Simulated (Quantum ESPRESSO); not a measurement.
# MnN: which magnetic order is lowest

A self-consistent run ends on one state, which hangs on the start. Several orders of MnN are started in Quantum ESPRESSO and their energies compared.

Main program and level: Quantum ESPRESSO 7.5; PBEsol with U = 3.2 eV on Mn d (ortho-atomic projectors); plane waves with PseudoDojo 0.4.1 SR PBEsol standard potentials, no spin-orbit coupling.

This is a report of a sequence of runs, with most program output left out.

## 1. Set-up

It takes space group P6_3mc (No. 186, hexagonal). The conventional cell has a = 2.951 Å, b = 2.951 Å, c = 5.279 Å, α = 90.00°, β = 90.00°, γ = 120.00°. Nearest to Mn lie 4 N at 1.87 Å. N has 4 Mn at 1.87 Å nearest. Farther neighbours and most contacts between anions are not listed.

The cell comes from Materials Project 2023-11-01, a database of computed structures, and need not be the stable phase.

The settings of this session are cheaper than careful work needs (see the inputs), so it shows what such settings give, not the properties of the crystal.

## 2. Run 1, typed as ferro ++

The signs are those of the starting moments on the seeded atoms, the atoms that are given a moment.

ASE passes magmoms on as starting_magnetization. pw.x reads values of 1 or more as Bohr magnetons; where all are smaller, it reads them as fractions of the valence charge.

File pw.py:

```python
from ase import Atoms
from ase.calculators.espresso import Espresso, EspressoProfile

atoms = Atoms(['Mn', 'Mn', 'N', 'N'],
    cell=[[2.9507625, 0.0, 0.0],
         [-1.47538125, 2.55543528, 0.0],
         [0.0, 0.0, 5.279154]],
    scaled_positions=[[0.66666667, 0.33333333, 0.987772],
         [0.33333333, 0.66666667, 0.487772],
         [0.66666667, 0.33333333, 0.634228],
         [0.33333333, 0.66666667, 0.134228]],
    pbc=True,
    magmoms=[4.5, 4.5, 0.0, 0.0])
input_data = {
    'control': {'calculation': 'scf', 'prefix': 'pwscf', 'outdir': './tmp', 'disk_io': 'nowf'},
    'system': {'ecutwfc': 58.0, 'nbnd': 33, 'occupations': 'smearing', 'smearing': 'fd', 'degauss': 0.00734986, 'nspin': 2},
    'electrons': {'conv_thr': 8e-09, 'electron_maxstep': 150, 'mixing_beta': 0.3},
}
atoms.calc = Espresso(
    profile=EspressoProfile(command='mpirun -n 2 pw.x -nk 2', pseudo_dir='pseudo'),
    pseudopotentials={'N': 'N.upf', 'Mn': 'Mn.upf'},
    input_data=input_data,
    kpts=(8, 8, 4),
    koffset=(0, 0, 0),
    additional_cards=['HUBBARD {ortho-atomic}', 'U Mn-3d 3.2000'])
energy = atoms.get_potential_energy(force_consistent=True)
print(f'free energy: {energy:.6f} eV')
print('site moments (muB):', atoms.get_magnetic_moments().round(3))
```

File espresso.pwi:

```
&CONTROL
   calculation      = 'scf'
   outdir           = './tmp'
   prefix           = 'pwscf'
   disk_io          = 'nowf'
   pseudo_dir       = 'pseudo'
/
&SYSTEM
   nbnd             = 33
   ecutwfc          = 58.0
   occupations      = 'smearing'
   degauss          = 0.00734986
   smearing         = 'fd'
   nspin            = 2
   starting_magnetization(1) = 4.5
   starting_magnetization(2) = 0.0
   ntyp             = 2
   nat              = 4
   ibrav            = 0
/
&ELECTRONS
   electron_maxstep = 150
   conv_thr         = 8e-09
   mixing_beta      = 0.3
/
&IONS
/
&CELL
/
&FCP
/
&RISM
/
ATOMIC_SPECIES
Mn  54.938044 Mn.upf
N  14.007 N.upf

K_POINTS automatic
8 8 4  0 0 0

CELL_PARAMETERS angstrom
2.95076250000000 0.00000000000000 0.00000000000000
-1.47538125000000 2.55543528000000 0.00000000000000
0.00000000000000 0.00000000000000 5.27915400000000

ATOMIC_POSITIONS angstrom
Mn  1.4753812648 0.8518117515 5.2146005049  
Mn  -0.0000000148 1.7036235285 2.5750235049  
N  1.4753812648 0.8518117515 3.3481872831  
N  -0.0000000148 1.7036235285 0.7086102831  

HUBBARD {ortho-atomic}
U Mn-3d 3.2000
```

Started as:

```bash
OMP_NUM_THREADS=1 python3 pw.py > pw.log
```

The job ended after 44 s (2 MPI ranks of Arm Neoverse V1, shared host; peak memory 0.29 GiB; 88 s of CPU time).

Spin moment in the atom's sphere by atom:

```csv
atom,spin moment in the atom's sphere (μB)
Mn1,3.04
Mn2,3.04
N3,-0.11
N4,-0.11
```

Numbers from this step:

| Property | Result |
| --- | --- |
| smearing term TS | 0.09311 eV |
| magnetization | 7.412 μB |
| absolute magnetization | 7.897 μB |
| final state | ferromagnetic |

## 3. Run 2 (antiferro +−)

Changes to pw.py since step 2:

```diff
@@ -12,6 +12,6 @@
     pbc=True,
-    magmoms=[4.5, 4.5, 0.0, 0.0])
+    magmoms=[4.5, -4.5, 0.0, 0.0])
 input_data = {
     'control': {'calculation': 'scf', 'prefix': 'pwscf', 'outdir': './tmp', 'disk_io': 'nowf'},
-    'system': {'ecutwfc': 58.0, 'nbnd': 33, 'occupations': 'smearing', 'smearing': 'fd', 'degauss': 0.00734986, 'nspin': 2},
+    'system': {'ecutwfc': 58.0, 'nbnd': 28, 'occupations': 'smearing', 'smearing': 'fd', 'degauss': 0.00734986, 'nspin': 2},
     'electrons': {'conv_thr': 8e-09, 'electron_maxstep': 150, 'mixing_beta': 0.3},
@@ -24,3 +24,3 @@
     koffset=(0, 0, 0),
-    additional_cards=['HUBBARD {ortho-atomic}', 'U Mn-3d 3.2000'])
+    additional_cards=['HUBBARD {ortho-atomic}', 'U Mn-3d 3.2000', 'U Mn1-3d 3.2000'])
 energy = atoms.get_potential_energy(force_consistent=True)
```

Changes to espresso.pwi since step 2:

```diff
@@ -8,3 +8,3 @@
 &SYSTEM
-   nbnd             = 33
+   nbnd             = 28
    ecutwfc          = 58.0
@@ -15,4 +15,5 @@
    starting_magnetization(1) = 4.5
-   starting_magnetization(2) = 0.0
-   ntyp             = 2
+   starting_magnetization(2) = -4.5
+   starting_magnetization(3) = 0.0
+   ntyp             = 3
    nat              = 4
@@ -35,2 +36,3 @@
 Mn  54.938044 Mn.upf
+Mn1 54.938044 Mn.upf
 N  14.007 N.upf
@@ -47,3 +49,3 @@
 Mn  1.4753812648 0.8518117515 5.2146005049  
-Mn  -0.0000000148 1.7036235285 2.5750235049  
+Mn1 -0.0000000148 1.7036235285 2.5750235049  
 N  1.4753812648 0.8518117515 3.3481872831  
@@ -53 +55,2 @@
 U Mn-3d 3.2000
+U Mn1-3d 3.2000
```

Started as:

```bash
OMP_NUM_THREADS=1 python3 pw.py > pw.log
```

Elapsed: 43 s, on 2 MPI ranks; peak memory 0.29 GiB.

Spin moment in the atom's sphere by atom:

```csv
atom,spin moment in the atom's sphere (μB)
Mn1,2.87
Mn2,-2.87
N3,0.16
N4,-0.16
```

Numbers from this step:

```yaml
smearing_term_ts: 0.06050 eV
magnetization: 0 μB
absolute_magnetization: 7.444 μB
final_state: antiferromagnetic
```

## 4. Run 3 (antiferro q=(0,1/2,0) +−−+)

This order needs a doubled cell of 8 atoms. The wavevector q is in fractions of the reciprocal vectors of the crystal's primitive cell, as the cells of these inputs are built from it; moments change sign between cells as cos(2π q·R).

File pw.py:

```python
from ase import Atoms
from ase.calculators.espresso import Espresso, EspressoProfile

atoms = Atoms(['Mn', 'Mn', 'Mn', 'Mn', 'N', 'N', 'N', 'N'],
    cell=[[2.9507625, 0.0, 0.0],
         [-2.9507625, 5.11087057, 0.0],
         [0.0, 0.0, 5.279154]],
    scaled_positions=[[0.66666667, 0.16666666, 0.987772],
         [0.66666667, 0.66666667, 0.987772],
         [0.33333333, 0.33333334, 0.487772],
         [0.33333333, 0.83333334, 0.487772],
         [0.66666667, 0.16666666, 0.634228],
         [0.66666667, 0.66666667, 0.634228],
         [0.33333333, 0.33333334, 0.134228],
         [0.33333333, 0.83333334, 0.134228]],
    pbc=True,
    magmoms=[4.5, -4.5, -4.5, 4.5, 0.0, 0.0, 0.0, 0.0])
input_data = {
    'control': {'calculation': 'scf', 'prefix': 'pwscf', 'outdir': './tmp', 'disk_io': 'nowf'},
    'system': {'ecutwfc': 58.0, 'nbnd': 52, 'occupations': 'smearing', 'smearing': 'fd', 'degauss': 0.00734986, 'nspin': 2},
    'electrons': {'conv_thr': 1.6e-08, 'electron_maxstep': 150, 'mixing_beta': 0.3},
}
atoms.calc = Espresso(
    profile=EspressoProfile(command='mpirun -n 2 pw.x -nk 2', pseudo_dir='pseudo'),
    pseudopotentials={'N': 'N.upf', 'Mn': 'Mn.upf'},
    input_data=input_data,
    kpts=(8, 4, 4),
    koffset=(0, 0, 0),
    additional_cards=['HUBBARD {ortho-atomic}', 'U Mn-3d 3.2000', 'U Mn1-3d 3.2000'])
energy = atoms.get_potential_energy(force_consistent=True)
print(f'free energy: {energy:.6f} eV')
print('site moments (muB):', atoms.get_magnetic_moments().round(3))
```

Started as:

```bash
OMP_NUM_THREADS=1 python3 pw.py > pw.log
```

Run time: 3.6 min. Hardware: 2 MPI ranks; peak memory 0.61 GiB; 7.1 min of CPU time.

Spin moment in the atom's sphere by atom:

```csv
atom,spin moment in the atom's sphere (μB)
Mn1,2.71
Mn2,-2.71
Mn3,-2.71
Mn4,2.71
N5,0.04
N6,-0.04
N7,-0.04
N8,0.04
```

This step gave:

```yaml
smearing_term_ts: 0.1513 eV
magnetization: 0 μB
absolute_magnetization: 13.83 μB
final_state: antiferromagnetic
```

## 5. Start 4: antiferro q=(0,1/2,1/2) +−+−

This order needs a doubled cell of 8 atoms.

Changes to pw.py since step 4:

```diff
@@ -6,13 +6,13 @@
          [-2.9507625, 5.11087057, 0.0],
-         [0.0, 0.0, 5.279154]],
-    scaled_positions=[[0.66666667, 0.16666666, 0.987772],
-         [0.66666667, 0.66666667, 0.987772],
-         [0.33333333, 0.33333334, 0.487772],
-         [0.33333333, 0.83333334, 0.487772],
-         [0.66666667, 0.16666666, 0.634228],
-         [0.66666667, 0.66666667, 0.634228],
-         [0.33333333, 0.33333334, 0.134228],
-         [0.33333333, 0.83333334, 0.134228]],
+         [-1.47538125, 2.55543528, 5.279154]],
+    scaled_positions=[[0.66666667, 0.67278066, 0.987772],
+         [0.66666667, 0.17278066, 0.987772],
+         [0.33333333, 0.08944734, 0.487772],
+         [0.33333333, 0.58944734, 0.487772],
+         [0.66666667, 0.84955266, 0.634228],
+         [0.66666667, 0.34955266, 0.634228],
+         [0.33333333, 0.26621934, 0.134228],
+         [0.33333333, 0.76621934, 0.134228]],
     pbc=True,
-    magmoms=[4.5, -4.5, -4.5, 4.5, 0.0, 0.0, 0.0, 0.0])
+    magmoms=[4.5, -4.5, 4.5, -4.5, 0.0, 0.0, 0.0, 0.0])
 input_data = {
```

Started as:

```bash
OMP_NUM_THREADS=1 python3 pw.py > pw.log
```

Wall time 6.5 min (2 MPI ranks); peak memory 0.78 GiB.

Numbers from this step:

```yaml
smearing_term_ts: 0.1500 eV
magnetization: 0 μB
absolute_magnetization: 14.21 μB
final_state: antiferromagnetic
largest_moment: 2.764 μB
```

## 6. Run 5 (no spin polarisation)

File pw.py:

```python
from ase import Atoms
from ase.calculators.espresso import Espresso, EspressoProfile

atoms = Atoms(['Mn', 'Mn', 'N', 'N'],
    cell=[[2.9507625, 0.0, 0.0],
         [-1.47538125, 2.55543528, 0.0],
         [0.0, 0.0, 5.279154]],
    scaled_positions=[[0.66666667, 0.33333333, 0.987772],
         [0.33333333, 0.66666667, 0.487772],
         [0.66666667, 0.33333333, 0.634228],
         [0.33333333, 0.66666667, 0.134228]],
    pbc=True)
input_data = {
    'control': {'calculation': 'scf', 'prefix': 'pwscf', 'outdir': './tmp', 'disk_io': 'nowf'},
    'system': {'ecutwfc': 58.0, 'nbnd': 28, 'occupations': 'smearing', 'smearing': 'fd', 'degauss': 0.00734986},
    'electrons': {'conv_thr': 8e-09, 'electron_maxstep': 150, 'mixing_beta': 0.3},
}
atoms.calc = Espresso(
    profile=EspressoProfile(command='mpirun -n 2 pw.x -nk 2', pseudo_dir='pseudo'),
    pseudopotentials={'N': 'N.upf', 'Mn': 'Mn.upf'},
    input_data=input_data,
    kpts=(8, 8, 4),
    koffset=(0, 0, 0),
    additional_cards=['HUBBARD {ortho-atomic}', 'U Mn-3d 3.2000'])
energy = atoms.get_potential_energy(force_consistent=True)
print(f'free energy: {energy:.6f} eV')
```

Started as:

```bash
OMP_NUM_THREADS=1 python3 pw.py > pw.log
```

The job ended after 17 s (2 MPI ranks; peak memory 0.23 GiB; 34 s of CPU time).

Read from the output:

```yaml
smearing_term_ts: 0.1085 eV
final_state: non-magnetic (no spin polarisation)
```

## 7. An input with a fault

As a test, an input with a fault in it is run.

File pw.in:

```
&CONTROL
  calculation = 'scf'
  prefix = 'pwscf'
  outdir = './tmp'
  pseudo_dir = './pseudo'
  disk_io = 'nowf'
/
&SYSTEM
  ibrav = 0
  nat = 4
  ntyp = 2
  ecutwfc = 58
  nbnd = 33
  occupations = 'smearing'
  smearing = 'fd'
  degauss = 0.00734986
  nspin = 2
  lspinorb = .true.
  starting_magnetization(1) = 0.3
  starting_magnetization(2) = 0
/
&ELECTRONS
  conv_thr = 8d-09
  electron_maxstep = 75
  mixing_beta = 0.3
/
ATOMIC_SPECIES
Mn     54.9380 Mn.upf
N      14.0070 N.upf
CELL_PARAMETERS angstrom
   2.9507624969    0.0000000000    0.0000000000
  -1.4753812484    2.5554352828    0.0000000000
   0.0000000000    0.0000000000    5.2791540000
ATOMIC_POSITIONS crystal
Mn      0.6666666700    0.3333333300    0.9877720000
Mn      0.3333333300    0.6666666700    0.4877720000
N       0.6666666700    0.3333333300    0.6342280000
N       0.3333333300    0.6666666700    0.1342280000
K_POINTS automatic
8 8 4 0 0 0
HUBBARD {ortho-atomic}
U Mn-3d 3.2000
```

Started as:

```bash
OMP_NUM_THREADS=1 mpirun -n 2 pw.x -nk 2 -in pw.in > pw.out
```

Elapsed: 0.54 s, on 2 MPI ranks; peak memory 0.05 GiB.

The program refused the input before any cycle.

The program's message: “setup (1): spin orbit requires a non collinear calculation”

The fault put into the input: spin-orbit coupling without noncolin.

## 8. Ranking

An order is kept where moments of 0.15 μB or more survive with the typed signs; meshes match where a doubled cell samples the same k points as the first cell.

Orders:

```csv
start,final state,typed order kept,energy over the lowest (meV a seeded atom),largest site moment (μB),net moment (μB a cell of the first run),mesh matched,CPU time (s)
ferro ++,ferromagnetic,yes,189.6,3.042,7.412,yes,87.52
antiferro +-,antiferromagnetic,yes,67.36,2.867,0,yes,84.69
"antiferro q=(0,1/2,0) +--+",antiferromagnetic,yes,51.57,2.708,0,yes,428.3
"antiferro q=(0,1/2,1/2) +-+-",antiferromagnetic,yes,0,2.764,0,no,775.6
no spin polarisation,non-magnetic,-,1196,0,0,yes,33.5
```

## 9. Occupations of the corrected shells in the lowest state

Occupations of the Hubbard shells:

```csv
block,type,shell,spin,electrons,occupation numbers
1,Mn,3d,up,4.373,0.769 0.810 0.855 0.968 0.971
1,Mn,3d,down,1.029,0.121 0.125 0.227 0.268 0.288
2,Mn1,3d,up,1.029,0.121 0.125 0.227 0.268 0.288
2,Mn1,3d,down,4.373,0.769 0.810 0.855 0.968 0.971
3,Mn,3d,up,4.382,0.788 0.807 0.851 0.965 0.971
3,Mn,3d,down,1.031,0.119 0.120 0.230 0.254 0.308
4,Mn1,3d,up,1.031,0.119 0.120 0.230 0.254 0.308
4,Mn1,3d,down,4.382,0.788 0.807 0.851 0.965 0.971
```

## 10. What came out

```json
{
 "lowest state found": "antiferromagnetic (from antiferro q=(0,1/2,1/2) +-+-)",
 "largest site moment": "2.76 μB",
 "next state with moments": "antiferromagnetic, 51.6 meV a seeded atom higher",
 "state without moments (under the same U)": "1196 meV a seeded atom higher"
}
```

Under a U the spinless run pays the Hubbard penalty of a partly filled shell, so its energy overstates what forming the moments gains. The k meshes of the cells are not all equivalent, which blurs small differences. This is the lowest of 5 collinear or spinless starts, no proof of the ground state. Energies are free energies at an electronic temperature of 1160 K, which lowers moments and differences where the moments are itinerant. The cutoff lies under the 96 Ry that these files are usually run at. In another run degenerate orbitals of a corrected shell are partly filled, so under the U its energy may be too high.

[Logs and program files are shortened in this print: banners, set-up blocks, solver, clock and traceback lines can be left out without a mark of their own.]

[Logs are printed without paths, hosts, clocks, repeated set-up lines and the standing remarks that a program may print on its own settings, such as how far it seeks lower states.]

[Hosts, paths, dates, database ids (printed as entryN), source tags and the programs' standing remarks are cut or masked in the printed files.]

[Where a cell is said to come from a database of computed structures, the database is the Materials Project.]
